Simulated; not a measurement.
# The vacancy V_O (site 1) in ZrO2 (Pca2_1) at charge −1

One charge state (−1) of a vacancy in ZrO2 (Pca2_1), run in a cell of 96 host atoms with 1 O taken out.

Method: plane-wave PAW DFT, PBEsol; relaxation and single points of a defect supercell at fixed charge in a uniform background.

### 1. Set-up

The cell holds 95 atoms: 32 Zr and 63 O. Cell: a = 10.514 Å, b = 11.386 Å, c = 10.141 Å, α = 90.0°, β = 90.0°, γ = 62.5°. It derives from ZrO2 (space group Pca2_1). Nearest the centre at fractional (0.549, 0.535, 0.554): Zr79 at 2.03 Å, Zr77 at 2.15 Å, Zr4 at 2.15 Å, O91 at 2.53 Å, O42 at 2.72 Å, O90 at 2.72 Å, O48 at 2.81 Å, O61 at 2.82 Å. The cell carries charge −1.

The host's dielectric constants go in as inputs: (5.41, 5.73, 5.43) for the electrons alone, (22.67, 29.02, 27.41) with the ions, from a response run on this crystal (DFPT, PBEsol) at that run's own cell.

The cell's shortest repeat is 10.1 Å.

The total moment is held at 1 μB.

### 2. Geometry, PBEsol

Each atom starts 0.05 Å or so off its site in a random direction. Forces are taken at one point at (¼, ¼, ¼). The cell holds 1 electron more than the neutral one, with a uniform background that keeps it neutral on the whole. The electron count is odd, so at least one spin is unpaired; this run locks the moment at 1 μB.

qm1_M1.relax/input.yaml reads:

```yaml
crystal:
  lattice:
    - [10.51374464, 0.0, 0.0]
    - [5.25687232, 10.1001496, 0.0]
    - [0.0, 0.0, 10.14110943]
  atoms:
    - { symbol: Zr, position: [0.08243083, 0.86641349, 0.37366261] }
    - { symbol: Zr, position: [0.33243083, 0.36641349, 0.37366261] }
[... 1 atom line left out ...]
    - { symbol: Zr, position: [0.44884432, 0.63358651, 0.37366261] }
[... 4 atom lines left out ...]
    - { symbol: O, position: [0.2504575, 0.73094175, 0.25003859] }
    - { symbol: O, position: [0.5004575, 0.23094175, 0.25003859] }
[... 1 atom line left out ...]
    - { symbol: O, position: [0.45105873, 0.46502243, 0.30429929] }
    - { symbol: O, position: [0.16608115, 0.53497757, 0.30429929] }
[... 2 atom lines left out ...]
    - { symbol: O, position: [0.48139925, 0.76905825, 0.25003859] }
[... 9 atom lines left out ...]
    - { symbol: Zr, position: [0.33243083, 0.36641349, 0.87366261] }
[... 1 atom line left out ...]
    - { symbol: Zr, position: [0.44884432, 0.63358651, 0.87366261] }
    - { symbol: Zr, position: [0.16756917, 0.63358651, 0.62366261] }
[... 1 atom line left out ...]
    - { symbol: Zr, position: [0.05115568, 0.36641349, 0.62366261] }
    - { symbol: Zr, position: [0.30115568, 0.86641349, 0.62366261] }
    - { symbol: O, position: [0.2504575, 0.73094175, 0.75003859] }
    - { symbol: O, position: [0.5004575, 0.23094175, 0.75003859] }
[... 1 atom line left out ...]
    - { symbol: O, position: [0.45105873, 0.46502243, 0.80429929] }
    - { symbol: O, position: [0.16608115, 0.53497757, 0.80429929] }
[... 2 atom lines left out ...]
    - { symbol: O, position: [0.48139925, 0.76905825, 0.75003859] }
[... 1 atom line left out ...]
    - { symbol: O, position: [0.33391885, 0.46502243, 0.55429929] }
[... 4 atom lines left out ...]
    - { symbol: O, position: [0.01860075, 0.23094175, 0.50003859] }
    - { symbol: O, position: [0.26860075, 0.73094175, 0.50003859] }
    - { symbol: Zr, position: [0.58243083, 0.86641349, 0.37366261] }
    - { symbol: Zr, position: [0.83243083, 0.36641349, 0.37366261] }
    - { symbol: Zr, position: [0.69884432, 0.13358651, 0.37366261] }
[... 1 atom line left out ...]
    - { symbol: Zr, position: [0.66756917, 0.63358651, 0.12366261] }
[... 1 atom line left out ...]
    - { symbol: Zr, position: [0.55115568, 0.36641349, 0.12366261] }
[... 1 atom line left out ...]
    - { symbol: O, position: [0.7504575, 0.73094175, 0.25003859] }
[... 2 atom lines left out ...]
    - { symbol: O, position: [0.95105873, 0.46502243, 0.30429929] }
    - { symbol: O, position: [0.66608115, 0.53497757, 0.30429929] }
[... 1 atom line left out ...]
    - { symbol: O, position: [0.73139925, 0.26905825, 0.25003859] }
[... 10 atom lines left out ...]
    - { symbol: Zr, position: [0.83243083, 0.36641349, 0.87366261] }
[... 2 atom lines left out ...]
    - { symbol: Zr, position: [0.66756917, 0.63358651, 0.62366261] }
    - { symbol: Zr, position: [0.91756917, 0.13358651, 0.62366261] }
    - { symbol: Zr, position: [0.55115568, 0.36641349, 0.62366261] }
[... 1 atom line left out ...]
    - { symbol: O, position: [0.7504575, 0.73094175, 0.75003859] }
    - { symbol: O, position: [1.0004575, 0.23094175, 0.75003859] }
[... 1 atom line left out ...]
    - { symbol: O, position: [0.95105873, 0.46502243, 0.80429929] }
    - { symbol: O, position: [0.66608115, 0.53497757, 0.80429929] }
[... 1 atom line left out ...]
    - { symbol: O, position: [0.73139925, 0.26905825, 0.75003859] }
[... 2 atom lines left out ...]
    - { symbol: O, position: [0.83391885, 0.46502243, 0.55429929] }
    - { symbol: O, position: [0.4995425, 0.76905825, 0.50003859] }
    - { symbol: O, position: [0.7495425, 0.26905825, 0.50003859] }
    - { symbol: O, position: [0.79894127, 0.03497757, 0.55429929] }
    - { symbol: O, position: [0.51860075, 0.23094175, 0.50003859] }
    - { symbol: O, position: [0.76860075, 0.73094175, 0.50003859] }
  host:
    repeats: [2, 1, 2]
    atoms:
      - { symbol: Zr, position: [0.16486166, 0.86641349, 0.74732522] }
      - { symbol: Zr, position: [0.66486166, 0.36641349, 0.74732522] }
      # ... 22 more atoms of the perfect host
total_charge: -1
basis:
  ecutwfc: 420
  xc_grid: 2
hamiltonian:
  xc: pbesol
  pseudopotentials: { kind: paw, paw: { folder: soft_1 }, xc_functional: pbe }
kpoints:
  mp_grid: { grid: [1, 1, 1], shift: [0.25, 0.25, 0.25] }
magnetization:
  spin_polarized: true
  initial_magnetization: 1
  spin_locking: { lock_magnetization: hard }
scf:
  occupations: { method: fixed }
  max_iter: 80
output:
  forces: true
  charged_corrections:
    epsilon: [5.41, 5.73, 5.43]
    static_epsilon: [22.67, 29.02, 27.41]
    defect_position: [0.548941, 0.534978, 0.554299]
relax:
  f_tol: 0.02
  max_steps: 80
  random_displacement: { amplitude: 0.05, seed: 9240 }
checkpoint:
  write: "../qm1_M1.relax.run"
  compress: false
  write_wavefunctions: true
  write_every: 100000
```

Launch:

```sh
$ dft run input.yaml --threads 8 --pin off --max-ram 15073MiB --backend cpu --events-out ev --progress --plain --runs-dir out
```

Numbers of over 12 decimals in the logs are rounded to 6 here.

What it wrote:

```text
[... repeated set-up lines and file paths are left out, and long positions are rounded to six places ...]
Engine: dft, aarch64-unknown-linux-gnu
Pseudopotentials: kind: paw
Pseudopotential: Zr, paw, valence charge 12, recommended cutoff 420 eV (normal), soft_1/Zr.paw
Pseudopotential: O, paw, valence charge 6, recommended cutoff 420 eV (normal), soft_1/O.paw
Functional definition: PBEsol
  exchange = pbesol_x
  correlation = pbesol_c
Crystal: 95 atoms, lattice volume = 1076.888 Å³
Basis set: ecut = 420 eV, 21045 PW (Γ), exchange–correlation on 144×160×144 points (8 copies of the dense FFT grid, shifted against one another)
Bands: 477, of which v1, the nominal top of the filled ones, is band 382 counted from 1 (381 counted from 0)
Symmetry: 1 space group operations
k-points: 1
Non-local potential: Zr, projectors of the file, l = 0: 3, l = 1: 2, l = 2: 2, l = 3: 1
Non-local potential: O, projectors of the file, l = 0: 2, l = 1: 2, l = 2: 1
PAW form: soft (Blöchl's): semilocal exchange-correlation on the pseudo side does not see the compensation charge
PAW frozen core: Zr, regenerated for the run's functional, and the local potential with it (the file was generated under x = pbe(κ = 0.804, μ = 0.219515), c = pbe(β = 0.066725))
PAW frozen core: O, regenerated for the run's functional, and the local potential with it (the file was generated under x = pbe(κ = 0.804, μ = 0.219515), c = pbe(β = 0.066725))
PAW one-centre angular grid: Zr, 590 points (default); XC on 64 Gauss nodes
PAW one-centre angular grid: O, 110 points (default); XC on 64 Gauss nodes
Initial density: superposition of atomic densities (chi_scale 0.1, normalization cell, long waves kept (reshape's long-wave potential 0.27 eV rms))
Starting moments: Σ|m| = 1 μB on 95 of 95 sites
Initial wavefunctions: pseudopotential atomic-orbital guess
Functional: x = pbesol(κ = 0.804, μ = 0.123457), c = pbesol(β = 0.046)
SCF iter   1: F=—  HF=-167605.584705 eV  |F-HF|=—  |Δ(HF+E_count)|=         —  Δρ=2.63e-2 (↑2.63e-2 ↓2.62e-2)  dr2=3.06e1  dr2_m=5.46e-2  M=1.000 μB ∫|m|=1.038 μB  β_m=0.30  ethr=3.10e-3  ⟨swp⟩=4.0  Hψ=2918  notcnv=0  defer=184
preconditioner: auto → Resta (q_TF=auto, 2.576 Å⁻¹)  ε∞=6.2  [insulator: Δε(μ)=0.228 eV  Ē_g=11.227 eV  n_scr=328 (ndim 8)  ℏωp=25.5 eV  f_vac=0.000  ε∞_Penn≈6.2]
spin=Collinear: Resta preconditioning applied to the charge; magnetization (m = ρ↑ − ρ↓) channel mixes plain (no charge-response kernel on spin).
SCF iter   2: F=—  HF=-167604.245823 eV  |F-HF|=—  |Δ(HF+E_count)|=    1.34e0  Δρ=1.96e-2 (↑1.96e-2 ↓1.96e-2)  dr2=1.63e1  dr2_m=2.00e-2  M=1.000 μB ∫|m|=1.029 μB  β_m=0.65  ethr=3.10e-3  ⟨swp⟩=2.0  Hψ=1035  notcnv=0  defer=176
SCF iter   3: F=—  HF=-167602.840740 eV  |F-HF|=—  |Δ(HF+E_count)|=    1.41e0  Δρ=4.60e-3 (↑4.60e-3 ↓4.32e-3)  dr2=1.00e0  dr2_m=1.03e-2  M=1.000 μB ∫|m|=1.075 μB  β_m=0.68  ethr=2.13e-3  ⟨swp⟩=3.0  Hψ=2218  notcnv=0  defer=181
SCF iter   4: F=—  HF=-167602.764600 eV  |F-HF|=—  |Δ(HF+E_count)|=   7.61e-2  Δρ=2.09e-3 (↑2.09e-3 ↓2.02e-3)  dr2=1.62e-1  dr2_m=3.74e-4  M=1.000 μB ∫|m|=1.071 μB  β_m=0.71  ethr=1.31e-4  ⟨swp⟩=2.0  Hψ=1467  notcnv=0  defer=187
SCF iter   5: F=—  HF=-167602.783468 eV  |F-HF|=—  |Δ(HF+E_count)|=   1.89e-2  Δρ=6.65e-4 (↑6.65e-4 ↓6.42e-4)  dr2=1.80e-2  dr2_m=7.60e-5  M=1.000 μB ∫|m|=1.081 μB  β_m=0.80  ethr=2.12e-5  ⟨swp⟩=2.5  Hψ=1172  notcnv=0  defer=187
SCF iter   6: F=—  HF=-167602.790720 eV  |F-HF|=—  |Δ(HF+E_count)|=   7.25e-3  Δρ=3.14e-4 (↑3.14e-4 ↓2.97e-4)  dr2=4.04e-3  dr2_m=2.25e-5  M=1.000 μB ∫|m|=1.085 μB  β_m=0.79  ethr=2.36e-6  ⟨swp⟩=2.5  Hψ=1176  notcnv=0  defer=187
SCF iter   7: F=—  HF=-167602.793471 eV  |F-HF|=—  |Δ(HF+E_count)|=   2.75e-3  Δρ=1.16e-4 (↑1.16e-4 ↓1.14e-4)  dr2=5.00e-4  dr2_m=1.19e-6  M=1.000 μB ∫|m|=1.086 μB  β_m=0.80  ethr=5.29e-7  ⟨swp⟩=2.0  Hψ=1355  notcnv=0  defer=185
SCF iter   8: F=—  HF=-167602.793582 eV  |F-HF|=—  |Δ(HF+E_count)|=   1.10e-4  Δρ=5.49e-5 (↑5.49e-5 ↓5.18e-5)  dr2=1.00e-4  dr2_m=5.63e-7  M=1.000 μB ∫|m|=1.086 μB  β_m=0.75  ethr=6.55e-8  ⟨swp⟩=2.0  Hψ=1289  notcnv=0  defer=186
SCF iter   9: F=-167602.793592 eV  HF=-167602.793590 eV  |F-HF|=2.32e-6  |Δ(HF+E_count)|=   8.24e-6  Δρ=1.09e-5 (↑1.09e-5 ↓1.05e-5)  dr2=4.23e-6  dr2_m=2.37e-8  M=1.000 μB ∫|m|=1.086 μB  ethr=1.31e-9  ⟨swp⟩=2.0  Hψ=2908  notcnv=0
SCF 1 converged in 9 iterations: F = -167602.793592 eV  dr2 = 4.23e-6
  greatest PAW one-centre occupation: 0.996 electrons in one spin orbital (limit 2), on the Zr atom at site 54 (counted from 0), in its partial waves of l = 0
relax step   1: F+E_penalty+E_count = -167602.79359217 eV  Δ(F+E_penalty+E_count) = +0.000e0 eV  max|allowed force component| = 1.895e0 eV/Å  Δτ_max = 0.0000 Å  (9 SCF iters, dr2 threshold 1.00e-5 eV, accepted)
[... the SCF cycles and remarks between the steps are left out from here to the last step ...]
relax step   2: F+E_penalty+E_count = -167604.16068600 eV  Δ(F+E_penalty+E_count) = -1.367e0 eV  max|allowed force component| = 9.354e-1 eV/Å  Δτ_max = 0.1467 Å  (6 SCF iters, dr2 threshold 1.00e-4 eV, accepted)
relax step   3: F+E_penalty+E_count = -167604.29678824 eV  Δ(F+E_penalty+E_count) = -1.361e-1 eV  max|allowed force component| = 1.297e0 eV/Å  Δτ_max = 0.2000 Å  (7 SCF iters, dr2 threshold 5.47e-5 eV, accepted)
relax step   4: F+E_penalty+E_count = -167604.73260805 eV  Δ(F+E_penalty+E_count) = -4.358e-1 eV  max|allowed force component| = 3.989e-1 eV/Å  Δτ_max = 0.2000 Å  (6 SCF iters, dr2 threshold 1.00e-4 eV, accepted)
relax step   5: F+E_penalty+E_count = -167604.81019846 eV  Δ(F+E_penalty+E_count) = -7.759e-2 eV  max|allowed force component| = 1.048e-1 eV/Å  Δτ_max = 0.0436 Å  (6 SCF iters, dr2 threshold 1.51e-5 eV, accepted)
relax step   6: F+E_penalty+E_count = -167604.81582553 eV  Δ(F+E_penalty+E_count) = -5.627e-3 eV  max|allowed force component| = 7.135e-2 eV/Å  Δτ_max = 0.0158 Å  (6 SCF iters, dr2 threshold 7.58e-7 eV, accepted)
relax step   7: F+E_penalty+E_count = -167604.81633307 eV  Δ(F+E_penalty+E_count) = -5.075e-4 eV  max|allowed force component| = 8.845e-2 eV/Å  Δτ_max = 0.0126 Å  (7 SCF iters, accepted)
relax step   8: F+E_penalty+E_count = -167604.81828985 eV  Δ(F+E_penalty+E_count) = -1.957e-3 eV  max|allowed force component| = 2.584e-2 eV/Å  Δτ_max = 0.0076 Å  (5 SCF iters, dr2 threshold 3.63e-6 eV, accepted)
SCF iter   1: F=—  HF=-167604.816499 eV  |F-HF|=—  |Δ(HF+E_count)|=         —  Δρ=1.00e-4 (↑1.00e-4 ↓9.99e-5)  dr2=2.99e-4  dr2_m=1.15e-6  M=1.000 μB ∫|m|=1.073 μB  β_m=0.30  ethr=4.68e-7  ⟨swp⟩=4.0  Hψ=1815  notcnv=0  defer=187
SCF iter   2: F=—  HF=-167604.816451 eV  |F-HF|=—  |Δ(HF+E_count)|=   4.71e-5  Δρ=6.93e-5 (↑6.90e-5 ↓6.93e-5)  dr2=1.25e-4  dr2_m=4.93e-7  M=1.000 μB ∫|m|=1.073 μB  β_m=0.57  ethr=3.92e-8  ⟨swp⟩=2.0  Hψ=1023  notcnv=0  defer=178
SCF iter   3: F=—  HF=-167604.816433 eV  |F-HF|=—  |Δ(HF+E_count)|=   1.83e-5  Δρ=2.01e-5 (↑2.01e-5 ↓1.99e-5)  dr2=1.26e-5  dr2_m=4.37e-8  M=1.000 μB ∫|m|=1.073 μB  β_m=0.57  ethr=1.64e-8  ⟨swp⟩=2.0  Hψ=1309  notcnv=0  defer=177
SCF iter   4: F=—  HF=-167604.818461 eV  |F-HF|=—  |Δ(HF+E_count)|=   2.03e-3  Δρ=4.95e-6 (↑4.92e-6 ↓4.95e-6)  dr2=7.40e-7  dr2_m=2.77e-9  M=1.000 μB ∫|m|=1.073 μB  β_m=0.67  ethr=1.65e-9  ⟨swp⟩=2.0  Hψ=1158  notcnv=0  defer=177
SCF iter   5: F=—  HF=-167604.818461 eV  |F-HF|=—  |Δ(HF+E_count)|=   6.09e-8  Δρ=1.82e-6 (↑1.82e-6 ↓1.76e-6)  dr2=1.23e-7  dr2_m=1.02e-9  M=1.000 μB ∫|m|=1.073 μB  β_m=0.67  ethr=1.31e-11  ⟨swp⟩=4.5  Hψ=2493  notcnv=0
SCF iter   6: F=-167604.818461 eV  HF=-167604.818461 eV  |F-HF|=2.33e-10  |Δ(HF+E_count)|=  2.91e-10  Δρ=5.89e-7 (↑5.89e-7 ↓5.70e-7)  dr2=1.12e-8  dr2_m=1.14e-10  M=1.000 μB ∫|m|=1.073 μB  ethr=1.31e-11  ⟨swp⟩=4.0  Hψ=2435  notcnv=0
SCF 9 converged in 6 iterations: F = -167604.818461 eV  dr2 = 1.12e-8
relax step   9: F+E_penalty+E_count = -167604.81846137 eV  Δ(F+E_penalty+E_count) = -1.715e-4 eV  max|allowed force component| = 1.223e-2 eV/Å  Δτ_max = 0.0044 Å  (6 SCF iters, accepted)
NSCF: frozen V_eff on 1 k-points
the band table was solved once a step of the walk had ended and its energy, with any forces and stress, was formed, with the checks that follow a solve (3850 applications of the Hamiltonian). They found nothing against the state; [...]
SCF converged after 6 iterations
Stability checked in part: among states of this total moment the steps that led to this state did not find it unstable. No probe was made; neither looks for a lower state of another moment (fixed_total_moment; see scf.lower_state_search)
Magnetization: 1.0000 μB (382.0000 up, 381.0000 down)
Absolute magnetization: 1.0808 μB (∫|ρ↑−ρ↓|, with the PAW one-centre terms)
Spin contamination: 0.0031 ħ² per cell (⟨S²⟩ above its minimum at these occupations)
Per-site moments (μB) at R_I (Å): [(0.000890422, 0.839268), (0.00289779, 0.842428), (0.000834746, 0.837592), [... 92 left out ...]
Free energy (F): -167604.818461 eV
Harris-Foulkes:  -167604.818461 eV  (|F-HF|=2.33e-10)
Internal energy: -167604.818461 eV  (E = F + TS)
E sigma→0 (E₀):  -167604.818461 eV
Fermi energy:    14.568469 (↑ 14.568469, ↓ 13.707514) eV
--- Per-component energies (eV) ---
  E_band       = -2474.085491
  E_kinetic    = 20803.193503
  E_local      = -36929.882006  (includes V_loc(G=0)·N_el)
  E_nonlocal   = 5673.908397
  E_hartree    = 12689.249984
  E_xc         = -9439.587143
  E_vxc        = -11642.000950  (∫ρ·V_xc dr)
  E_paw        = -102984.705431  (= ΣΔE_a)
  E_vpaw       = -5757.852785  (= ΣTr[D̂ρ^β])
  E_aug_tail   = 0.048159  (compensation charges beyond the density's cutoff)
  E_ewald      = -57424.570135
  E_core_change = 7.526210  (= ΣΔE_core)
  E_smearing   = -0.000000  (= −TS)
  E_closure    = 0.000000  (closes the sum)
  E_deformation_potential = -21.083175  (in the stress; not in F)
  Σ components = -167604.818461   (vs F -167604.818461, Δ=0.00e0)
--- Forces (eV/Å), atoms counted from 1 ---
  atom   1  Zr     0.00051948     0.00249912    -0.00473159
  atom   2  Zr     0.00021381     0.00220861     0.00109985
  [... 1 atom left out ...]
  atom   4  Zr     0.00222659     0.00517765     0.00117360
  [... 37 atoms left out ...]
  atom  42  O      0.00167661     0.00105130    -0.00072797
  [... 5 atoms left out ...]
  atom  48  O     -0.00058059    -0.00045540     0.00144819
  [... 12 atoms left out ...]
  atom  61  O     -0.00080391    -0.00024417     0.00192171
  [... 15 atoms left out ...]
  atom  77  Zr     0.00342272     0.00141216    -0.00078513
  [... 1 atom left out ...]
  atom  79  Zr     0.01072423     0.01013451     0.00396277
  [... 5 atoms left out ...]
  atom  85  O     -0.00116925    -0.00359485    -0.00311987
  [... 4 atoms left out ...]
  atom  90  O     -0.00147015     0.00205476     0.00081735
  atom  91  O      0.00202925    -0.00252054     0.00255752
  atom  92  O     -0.00566487     0.00313712    -0.00094208
  [... 3 atoms left out ...]
  max |Σ_I F_I| component: 3.43e-5 eV/Å
--- Charged-cell corrections in eV (Makov–Payne, q = -1.000 e, ε = [22.670, 29.020, 27.410]) ---
  F (periodic)     = -167604.818461  (uncorrected; the corrections below are reported, never added to it)
  E_corr1          = +0.076570  (monopole, q²α_M/2ε̄L, of the cell on which ε is isotropic)
  F Makov-Payne    = -167604.741892  (F + E_corr1; no measured alignment; for a localised charge, not one spread in a band: unchecked)
  no potential alignment in this run, which stands beside a crystal: run the host's input off dft write-host-input, and read the two finished runs by dft place-levels (neither reads a slab, a wire or a sheet, whose cell leaves a vacuum)
--- Band table (eV) ---
  k-point 0 ↑: bands = ["-36.3578", "-36.3418", "-36.3301", "-36.3255", [... 469 left out ...] "17.8341", "17.9003", "17.9781", "18.0011"]
  k-point 0 ↓: bands = ["-36.3553", "-36.3388", "-36.3280", "-36.3236", [... 469 left out ...] "17.8536", "17.9202", "17.9912", "18.0182"]
--- Relaxed structure (9 steps of the walk, 9 accepted, 0 SCFs on fresh bases) ---
  F+E_penalty+E_count = -167604.81846137 eV   max|allowed force component| = 1.223e-2 eV/Å
  atoms:
    - { symbol: Zr, position: [0.082430, 0.865997, 0.372915] }
    - { symbol: Zr, position: [0.333587, 0.365715, 0.374098] }
    [... 1 atom left out ...]
    - { symbol: Zr, position: [0.450568, 0.631260, 0.371089] }
    [... 37 atoms left out ...]
    - { symbol: O, position: [0.339072, 0.469965, 0.551401] }
    [... 5 atoms left out ...]
    - { symbol: O, position: [0.267863, 0.730399, 0.497931] }
    [... 12 atoms left out ...]
    - { symbol: O, position: [0.663928, 0.537672, 0.299130] }
    [... 15 atoms left out ...]
    - { symbol: Zr, position: [0.664607, 0.632708, 0.626962] }
    [... 1 atom left out ...]
    - { symbol: Zr, position: [0.551743, 0.373565, 0.624503] }
    [... 5 atoms left out ...]
    - { symbol: O, position: [0.669100, 0.535483, 0.806579] }
    [... 4 atoms left out ...]
    - { symbol: O, position: [0.830652, 0.463473, 0.559694] }
    - { symbol: O, position: [0.501334, 0.761522, 0.498628] }
    - { symbol: O, position: [0.751636, 0.265456, 0.504389] }
    [... 3 atoms left out ...]
```

It took 5.5 min on 8 threads of Arm Neoverse V1, shared host; peak memory 5.5 GiB; 42 min of CPU time.

The steps of the relaxation:

```csv
step,energy less that of the first step (eV),largest force component (eV/Å)
1,0.0000,1.8953
2,-1.3671,0.9354
3,-1.5032,1.2967
4,-1.9390,0.3989
5,-2.0166,0.1048
6,-2.0222,0.0713
7,-2.0227,0.0885
8,-2.0247,0.0258
9,-2.0249,0.0122
```

The atoms that moved most (Å, from the sites as typed, ahead of the random displacement, the mean shift of all atoms taken out):

```csv
atom,dx,dy,dz,length
O40,0.056,0.088,0.011,0.105
O42,0.083,0.051,-0.033,0.103
Zr50,-0.067,0.049,0.058,0.102
Zr79,0.046,0.073,0.005,0.087
Zr28,0.015,-0.002,-0.078,0.080
O91,-0.018,-0.075,-0.018,0.079
O90,-0.040,-0.015,0.051,0.067
O61,-0.006,0.028,-0.056,0.063
```

The largest force component ends at 0.0122 eV/Å, within the tolerance of 0.02 eV/Å. The energy fell by 2.02 eV, counted from the randomly displaced start.

Neighbours of the ideal centre at the end:

```csv
atom,distance (Å)
Zr79,1.958
Zr77,2.124
Zr4,2.163
O91,2.456
O42,2.632
O90,2.685
O48,2.818
O85,2.854
O92,2.859
O61,2.862
```

(Continued in part 2 of 2.)

[Logs are printed without paths, hosts, clocks, repeated set-up lines and the standing remarks that a program may print on its own settings, such as how far it seeks lower states.]

[Hosts, paths, dates, database ids (printed as entryN), source tags and the programs' standing remarks are cut or masked in the printed files.]

[A defect's name tells the site on which it was built; relaxed atoms can leave that site.]

[For some hosts the program warned that the k-mesh of the response run may be too coarse for force constants and the static dielectric constant; such warnings are not shown here.]
